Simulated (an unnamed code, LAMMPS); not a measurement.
## Charge trapping in a frame of aqueous Ca2+ and TFSI-, 2.6 mol of salt per kg of water from 280 K (188 atoms)

Aim: add and remove one electron in a frame of aqueous Ca2+ and TFSI-, 2.6 mol of salt per kg of water from 280 K (188 atoms), with atoms held and relaxed, and read trapping energy and localisation.

Calculated with the unnamed code; Kohn-Sham DFT, PBE+D4, PAW (set soft_2), plane waves.

### 1. Set-up

The cell holds 188 atoms: 4 N, 8 S, 58 O, 8 C, 24 F, 84 H and 2 Ca. Cell: a = 12.906 Å, b = 12.906 Å, c = 12.906 Å, α = 90.0°, β = 90.0°, γ = 90.0°. 42 H2O, 2 Ca2+, 4 TFSI- placed at random, at 1.51 g/cm³; overlaps pushed apart, then 10 ps at 420 K with divalent ions of Li, Roberts, Chakravorty and Merz (J. Chem. Theory Comput. 9, 2733 (2013)); MMFF94 bonds, angles, torsions, charges and radii (Halgren, J. Comput. Chem. 17, 490 (1996)) in harmonic and 12-6 forms; SPC/E water (Berendsen, Grigera and Straatsma, J. Phys. Chem. 91, 6269 (1987)). Snapshot after 20 ps at 280 K and fixed volume.

Limits known from the start: The network of contacts between molecules at the start is that of the classical potential that made the cell, and needn't be the one that DFT or experiment would give. The Brillouin zone is sampled at Γ only, in a cell whose shortest periodic width is 13 Å. The liquid is relaxed first, so the results are those of a frozen frame at zero temperature.

### 2. Single point at the start

A single point comes first, to see the forces before anything moves.

input.yaml

```yaml
crystal:
  lattice:
    - [12.90586, 0.0, 0.0]
    - [0.0, 12.90586, 0.0]
    - [0.0, 0.0, 12.90586]
  atoms:
    - { symbol: "N", position: [0.72475, 0.93233, 0.15575] }
    - { symbol: S, position: [0.70778, 0.02779, 0.08374] }
    - { symbol: O, position: [0.72136, 0.12939, 0.13324] }
    - { symbol: O, position: [0.61073, 0.02829, 0.02779] }
    - { symbol: C, position: [0.81359, 0.99764, 0.9861] }
    - { symbol: F, position: [0.88424, 0.91877, 0.0149] }
    - { symbol: F, position: [0.87422, 0.08229, 0.97134] }
    - { symbol: F, position: [0.77421, 0.96905, 0.89238] }
    - { symbol: S, position: [0.81348, 0.9547, 0.23704] }
    - { symbol: O, position: [0.8428, 0.85918, 0.29196] }
    - { symbol: O, position: [0.90083, 0.01595, 0.20617] }
    - { symbol: C, position: [0.74193, 0.02327, 0.34061] }
    - { symbol: F, position: [0.64074, 0.0399, 0.30937] }
    - { symbol: F, position: [0.73872, 0.97738, 0.43695] }
    - { symbol: F, position: [0.78486, 0.118, 0.35574] }
    - { symbol: "N", position: [0.9925, 0.55369, 0.64723] }
    - { symbol: S, position: [0.87514, 0.56266, 0.62188] }
    - { symbol: O, position: [0.85265, 0.60256, 0.51902] }
    - { symbol: O, position: [0.80694, 0.60647, 0.69934] }
    - { symbol: C, position: [0.8424, 0.4243, 0.61079] }
    - { symbol: F, position: [0.74153, 0.40171, 0.62703] }
    - { symbol: F, position: [0.89993, 0.37115, 0.67876] }
    - { symbol: F, position: [0.86544, 0.38545, 0.51616] }
    - { symbol: S, position: [0.05476, 0.65192, 0.61498] }
    - { symbol: O, position: [0.05735, 0.67237, 0.50567] }
    - { symbol: O, position: [0.0392, 0.7412, 0.67912] }
    - { symbol: C, position: [0.18207, 0.59624, 0.65172] }
    - { symbol: F, position: [0.18674, 0.55303, 0.74708] }
    - { symbol: F, position: [0.21967, 0.52833, 0.58203] }
    - { symbol: F, position: [0.24939, 0.67761, 0.65162] }
    - { symbol: "N", position: [0.16614, 0.1159, 0.82196] }
    - { symbol: S, position: [0.2168, 0.19121, 0.90268] }
    [... 150 atom lines left out ...]
    - { symbol: H, position: [0.70936, 0.70052, 0.23578] }
    - { symbol: O, position: [0.24023, 0.88969, 0.0371] }
    - { symbol: H, position: [0.2093, 0.88621, 0.96614] }
    - { symbol: H, position: [0.26718, 0.81982, 0.05698] }
    - { symbol: Ca, position: [0.92476, 0.70456, 0.37568] }
    - { symbol: Ca, position: [0.49585, 0.14039, 0.94707] }
kpoints:
  mp_grid: { grid: [1, 1, 1] }
hamiltonian:
  xc: pbe
  dispersion: d4
scf:
  occupations: { method: fermi_dirac, width: 0.025 }
output:
  forces: true
```

Command:

```
dft run input.yaml --threads 4 --pin off --max-ram 8192MiB --backend cpu --events-out ev --progress --plain --runs-dir out
```

Numbers of over 12 decimals in the logs are rounded to 6 here.

What it wrote:

```text
Engine: dft, aarch64-unknown-linux-gnu
Pseudopotentials: kind: paw
Pseudopotential: N, paw, valence charge 5, recommended cutoff 420 eV (normal), N.paw
Pseudopotential: S, paw, valence charge 6, recommended cutoff 420 eV (normal), S.paw
Pseudopotential: O, paw, valence charge 6, recommended cutoff 420 eV (normal), O.paw
Pseudopotential: C, paw, valence charge 4, recommended cutoff 420 eV (normal), C.paw
Pseudopotential: F, paw, valence charge 7, recommended cutoff 420 eV (normal), F.paw
Pseudopotential: H, paw, valence charge 1, recommended cutoff 420 eV (normal), H.paw
Pseudopotential: Ca, paw, valence charge 10, recommended cutoff 420 eV (normal), Ca.paw
Functional definition: PBE
  parameter kappa = 0.804
  parameter beta = 0.066725
  exchange = pbe_x(kappa = kappa, mu = beta*pi^2/3)
  correlation = pbe_c(beta = beta)
Crystal: 188 atoms, lattice volume = 2149.616 Å³
Basis set: ecut = 420 eV, 42115 PW (Γ), exchange–correlation on 180×180×180 points (8 copies of the dense FFT grid, shifted against one another)
Bands: 548, of which v1, the nominal top of the filled ones, is band 360 counted from 1 (359 counted from 0)
Symmetry: 1 space group operations
Space group: P1 (ITA 1), of the structure as read, at distance tolerance 1.3e-4 Å
k-points: 1
Non-local potential: N, projectors of the file, l = 0: 2, l = 1: 2, l = 2: 1
Non-local potential: S, projectors of the file, l = 0: 2, l = 1: 2, l = 2: 2
Non-local potential: O, projectors of the file, l = 0: 2, l = 1: 2, l = 2: 1
Non-local potential: C, projectors of the file, l = 0: 2, l = 1: 2, l = 2: 1
Non-local potential: F, projectors of the file, l = 0: 2, l = 1: 2, l = 2: 1
Non-local potential: H, projectors of the file, l = 0: 2, l = 1: 1
Non-local potential: Ca, projectors of the file, l = 0: 3, l = 1: 2, l = 2: 2
PAW form: soft (Blöchl's): semilocal exchange-correlation on the pseudo side does not see the compensation charge
PAW one-centre angular grid: N, 110 points (default); XC on 64 Gauss nodes
PAW one-centre angular grid: S, 110 points (default); XC on 64 Gauss nodes
PAW one-centre angular grid: O, 110 points (default); XC on 64 Gauss nodes
PAW one-centre angular grid: C, 110 points (default); XC on 64 Gauss nodes
PAW one-centre angular grid: F, 110 points (default); XC on 64 Gauss nodes
PAW one-centre angular grid: H, 110 points (default); XC on 64 Gauss nodes
PAW one-centre angular grid: Ca, 110 points (default); XC on 64 Gauss nodes
Initial density: superposition of atomic densities (neutral atoms: chi_scale 0, normalization atom), corrected by the library's trained network
Initial wavefunctions: pseudopotential atomic-orbital guess
Functional: x = pbe(κ = 0.804, μ = 0.219515), c = pbe(β = 0.066725)
SCF iter   1: F=—  HF=-68036.468284 eV  |F-HF|=—  |Δ(HF+E_count)|=         —  Δρ=5.27e-3  dr2=8.29e-1  ethr=1.77e-3  ⟨swp⟩=7.0  Hψ=2587  notcnv=0  defer=145
preconditioner: auto → Resta (q_TF=auto, 2.274 Å⁻¹)  ε∞=2.5  [insulator: Δε(μ)=4.496 eV  Ē_g=17.465 eV  σ=0.025 eV  W_gap=1.00  n_scr=436 (ndim 8)  ℏωp=21.1 eV  f_vac=0.293  D(μ)=0.00/eV (n_scr^D=0)  ε∞_Penn≈2.5]
SCF iter   2: F=—  HF=-68036.191954 eV  |F-HF|=—  |Δ(HF+E_count)|=   2.76e-1  Δρ=2.70e-3  dr2=1.68e-1  ethr=1.15e-4  ⟨swp⟩=3.0  Hψ=813  notcnv=0  defer=184
SCF iter   3: F=—  HF=-68036.151925 eV  |F-HF|=—  |Δ(HF+E_count)|=   4.00e-2  Δρ=1.21e-3  dr2=5.20e-2  ethr=2.34e-5  ⟨swp⟩=2.0  Hψ=659  notcnv=0  defer=53
automatic band count: iteration 3 solves 417 bands in place of 548: the levels show a gap, and the empty bands left out lie too high to hold charge; the band table lists the bands solved (type scf.n_extra_bands for more)
SCF iter   4: F=—  HF=-68036.135589 eV  |F-HF|=—  |Δ(HF+E_count)|=   1.63e-2  Δρ=4.70e-4  dr2=6.22e-3  ethr=7.22e-6  ⟨swp⟩=2.0  Hψ=687  notcnv=0  defer=53
SCF iter   5: F=—  HF=-68036.134426 eV  |F-HF|=—  |Δ(HF+E_count)|=   1.16e-3  Δρ=2.96e-4  dr2=1.85e-3  ethr=8.64e-7  ⟨swp⟩=3.0  Hψ=812  notcnv=0  defer=53
SCF iter   6: F=—  HF=-68036.134077 eV  |F-HF|=—  |Δ(HF+E_count)|=   3.49e-4  Δρ=9.79e-5  dr2=1.92e-4  ethr=2.57e-7  ⟨swp⟩=2.0  Hψ=698  notcnv=0  defer=53
SCF iter   7: F=—  HF=-68036.134062 eV  |F-HF|=—  |Δ(HF+E_count)|=   1.42e-5  Δρ=3.54e-5  dr2=2.33e-5  ethr=2.67e-8  ⟨swp⟩=2.0  Hψ=692  notcnv=0  defer=53
SCF iter   8: F=—  HF=-68036.134701 eV  |F-HF|=—  |Δ(HF+E_count)|=   6.39e-4  Δρ=1.45e-5  dr2=4.72e-6  ethr=3.24e-9  ⟨swp⟩=3.0  Hψ=741  notcnv=0  defer=53
SCF iter   9: F=—  HF=-68036.134701 eV  |F-HF|=—  |Δ(HF+E_count)|=   2.67e-7  Δρ=6.31e-6  dr2=8.89e-7  ethr=6.55e-10  ⟨swp⟩=3.0  Hψ=698  notcnv=0  defer=53
SCF iter  10: F=-68036.134701 eV  HF=-68036.134701 eV  |F-HF|=3.21e-8  |Δ(HF+E_count)|=   9.45e-8  Δρ=2.03e-6  dr2=9.63e-8  ethr=1.39e-11  ⟨swp⟩=3.0  Hψ=1656  notcnv=0
SCF 1 converged in 10 iterations: F = -68036.134701 eV  dr2 = 9.63e-8
  greatest PAW one-centre occupation: 0.995 electrons in one spin orbital (limit 2), on the Ca atom at site 187 (counted from 0), in its partial waves of l = 0
SCF converged after 10 iterations
Free energy (F): -68036.134701 eV
Harris-Foulkes:  -68036.134701 eV  (|F-HF|=3.21e-8)
Internal energy: -68036.134701 eV  (E = F + TS)
E sigma→0 (E₀):  -68036.134701 eV
Fermi energy:    1.679429 eV
--- Per-component energies (eV) ---
  E_band       = -6968.739760
  E_kinetic    = 18977.033738
  E_local      = -72316.423397  (includes V_loc(G=0)·N_el)
  E_nonlocal   = 5419.934630
  E_hartree    = 27819.317388
  E_xc         = -8572.505878
  E_vxc        = -10644.656647  (∫ρ·V_xc dr)
  E_paw        = -21873.851324  (= ΣΔE_a)
  E_vpaw       = -4043.359210  (= ΣTr[D̂ρ^β])
  E_aug_tail   = 0.096019  (compensation charges beyond the density's cutoff)
  E_ewald      = -17480.010477
  E_disp       = -9.725401  (pairwise vdW)
  E_smearing   = -0.000000  (= −TS)
  E_closure    = 0.000000  (closes the sum)
  Σ components = -68036.134701   (vs F -68036.134701, Δ=0.00e0)
--- Forces (eV/Å), atoms counted from 1 ---
  atom   1  N     -0.22028908    -0.51409460     0.32725849
  atom   2  S     -0.58965966     1.36088761    -0.81360249
  atom   3  O      1.20936033    -0.70961257    -0.25646091
  atom   4  O      0.22126264    -1.49600174    -0.19739622
  atom   5  C      2.37042033    -0.17634366    -2.03295064
  atom   6  F     -1.72290285     1.07364376    -0.14862293
  atom   7  F     -0.99310987    -0.38467758     0.23166254
  atom   8  F      0.05646859     0.19727236     1.29429412
  atom   9  S      0.59111532    -3.83178704     2.90991602
  atom  10  O     -0.84135243     1.30999374    -1.12440952
  atom  11  O      0.52160271     1.16796425    -0.71815410
  atom  12  C     -0.68069547     2.53877643     1.42358891
  atom  13  F      0.87356407    -0.61996091     0.60035443
  atom  14  F     -0.46200105     0.47583001    -1.71304453
[...]
atom 187  Ca    -0.64668512    -0.06140635    -0.79158858
  atom 188  Ca    -0.02703745     0.55626804    -0.42246041
  max |Σ_I F_I| component: 1.08e-4 eV/Å
```

Run time: 35 s. Hardware: 4 threads of Arm Neoverse V1, shared host; peak memory 3.2 GiB; 2.3 min of CPU time.

In the SCF lines HF is the Harris–Foulkes energy and dr2 the Hartree energy of the density residual, in eV; the loop may stop once dr2 is under the threshold and the program's other checks hold. Hψ counts applications of the Hamiltonian.

The r.m.s. force at the start is 0.77 eV/Å.

[end of part 1 of 5]

[Logs are printed without paths, hosts, clocks, repeated set-up lines and the standing remarks that a program may print on its own settings, such as how far it seeks lower states.]

[Hosts, paths, dates, database ids (printed as entryN), source tags and the programs' standing remarks are cut or masked in the printed files.]

[The MMFF94 radii named for the starting cell were scaled by 0.96; in molecules described by MMFF94, hydrogen bound to N, O or S took a small fixed 12-6 site in their place.]
